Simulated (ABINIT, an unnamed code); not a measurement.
An input for ABINIT 10.8.3 (MgH2O2 (C2)):

```
acell 3*1.0 Angstrom
rprim 
  2.757685000000 -1.585117000000 0.000000000000
  2.757685000000 1.585117000000 0.000000000000
  -0.421957000000 0.000000000000 4.872083000000
ntypat 3
znucl 12 1 8
natom 5
typat 1 2 2 3 3
xred 
  0.969525000000 0.030475000000 -0.000000000000
  0.192992000000 0.412424000000 0.592471000000
  0.587576000000 0.807008000000 0.407529000000
  0.283862000000 0.341340000000 0.784642000000
  0.658660000000 0.716138000000 0.215358000000
pp_dirpath "pseudos"
pseudos "Mg.upf, H.upf, O.upf"
ecut 38
ngkpt 4 4 2
nshiftk 1
shiftk 0 0 0
kptopt 1
chksymbreak 0
irdden 1
istwfk *1
nband 147
prtvol 0
optdriver 6
gwr_task "HDIAGO"
paral_kgb 0
occopt 1
indata_prefix "in"
outdata_prefix "out"
tmpdata_prefix "tmp"
```

```sh
OMP_NUM_THREADS=1 mpirun -n 4 abinit run.abi > log
```

Q: Estimate wall time and host memory on 4 MPI ranks of Arm Neoverse V2, shared host.

It took 82 s; on shared hardware allow 41 s to 2.7 min. Peak host memory was 2.5 GiB.

[Paths, hosts, dates, memory and timing lines, banners, echoed tables and standing remarks are left out of the program output.]

[Logs are printed without paths, hosts, clocks, repeated set-up lines and the standing remarks that a program may print on its own settings, such as how far it seeks lower states.]

[Runs of the session that timed out or met a known fault of the program may be left out.]

[Hosts, paths, dates, database ids (printed as entryN), source tags and the programs' standing remarks are cut or masked in the printed files.]

[G0W0 gaps are taken among the corrected bands and points alone; a level outside them can change the order at an edge.]

[Where the unnamed code stands beside ABINIT at settings called matched, ABINIT's density can come from a denser mesh and the files from another edition; pairs whose starting gaps differed by over 0.03 eV were left out, so agreement reads better than it is.]
